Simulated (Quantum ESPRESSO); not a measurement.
Some values are withheld and marked by numbers in brackets.

**BaO (Fm-3m): modes at Γ and the response to a field**

It takes space group Fm-3m (No. 225, cubic). Conventional cell: a = 5.452 Å, b = 5.452 Å, c = 5.452 Å, α = 90.00°, β = 90.00°, γ = 90.00°. Nearest to Ba lie 6 O at 2.73 Å. Nearest to O lie 6 Ba at 2.73 Å. Farther neighbours and most contacts between anions are not listed.

```xyz
2
Lattice="0.0000 2.7261 2.7261 2.7261 0.0000 2.7261 2.7261 2.7261 0.0000" Properties=species:S:1:pos:R:3 pbc="T T T"
Ba    0.0000    0.0000    0.0000
O     2.7261    2.7261    2.7261
```

```
method                                                                 : DFT LDA, scalar-relativistic, plane waves, PseudoDojo norm-conserving pseudopotentials
program                                                                : Quantum ESPRESSO 7.5
settings of one run                                                    : cutoff 84 Ry, 8×8×8 k-mesh, fixed occupations, response threshold 1.00e-18, field response on, q point (0, 0, 0)
notes                                                                  : The database entry behind the starting cell differs from later determinations by our own check (0.1 to 0.3 % short, probably kX units). Left out of this account: PBE with PseudoDojo NC, since it is gradient-corrected and no frozen-mode check or second program bears its response out; PBEsol with PseudoDojo NC, since it is gradient-corrected and no frozen-mode check or second program bears its response out. What is said of the levels holds for those shown. These are harmonic frequencies at zero temperature: anharmonic shifts and linewidths and thermal expansion are left out. Spin-orbit coupling is left out, which can matter for the heavy elements here.
space group after relaxation                                           : Fm-3m
volume per atom                                                        : 20.3 Å³
gap on the k-mesh                                                      : 1.70 eV
highest optical zone-centre mode (no LO-TO term)                       : 97.8 cm⁻¹
highest mode moved by the LO-TO term                                   : [1]
mean high-frequency dielectric constant                                : 4.33
largest Born charge in size (third of the trace)                       : 2.80 e
mean static dielectric constant                                        : 73.7
imaginary optical modes at the zone centre (no q mesh in this session) : none
```

Fill in the bracketed values.

[1] highest mode moved by the LO-TO term (BaO): 403.2 cm⁻¹. Along the directions run, the highest mode that the macroscopic field moves lies at 403 cm⁻¹.

Measured cost of this study's runs, whether or not they are used above (LDA, BaO, 2 atoms), on shared hosts:

| program | run | k-mesh | cutoff | hardware | runs | wall time |
| --- | --- | --- | --- | --- | --- | --- |
| Quantum ESPRESSO's pw.x | SCF | 6×6×6 | 84 Ry | 4 MPI ranks of Intel Xeon at 2.50GHz (Skylake/Cascade Lake) | 1 | 27 s |
| Quantum ESPRESSO's pw.x | cell relaxation | 8×8×8 | 101 Ry | 4 MPI ranks of Intel Xeon at 2.50GHz (Skylake/Cascade Lake) | 1 | 3.3 min |
| Quantum ESPRESSO's pw.x | SCF | 8×8×8 | 84 Ry | 4 MPI ranks of Intel Xeon at 2.50GHz (Skylake/Cascade Lake) | 1 | 52 s |
| Quantum ESPRESSO's ph.x | phonons by linear response | 8×8×8 | 84 Ry | 4 MPI ranks of Intel Xeon at 2.50GHz (Skylake/Cascade Lake) | 1 | 7.2 min |
| Quantum ESPRESSO's dynmat.x | zone-centre modes, IR and Raman | 8×8×8 | 84 Ry | 1 thread of Intel Xeon at 2.50GHz (Skylake/Cascade Lake) | 2 | 0.97 to 1.1 s each |

Each time is that of one step. Some steps read the files of earlier runs, which need not all be listed here.

[Host names and launcher messages were left out of these logs when they were recorded.]

[Logs are printed without paths, hosts, clocks, repeated set-up lines and the standing remarks that a program may print on its own settings, such as how far it seeks lower states.]

[Hosts, paths, dates, database ids (printed as entryN), source tags and the programs' standing remarks are cut or masked in the printed files.]
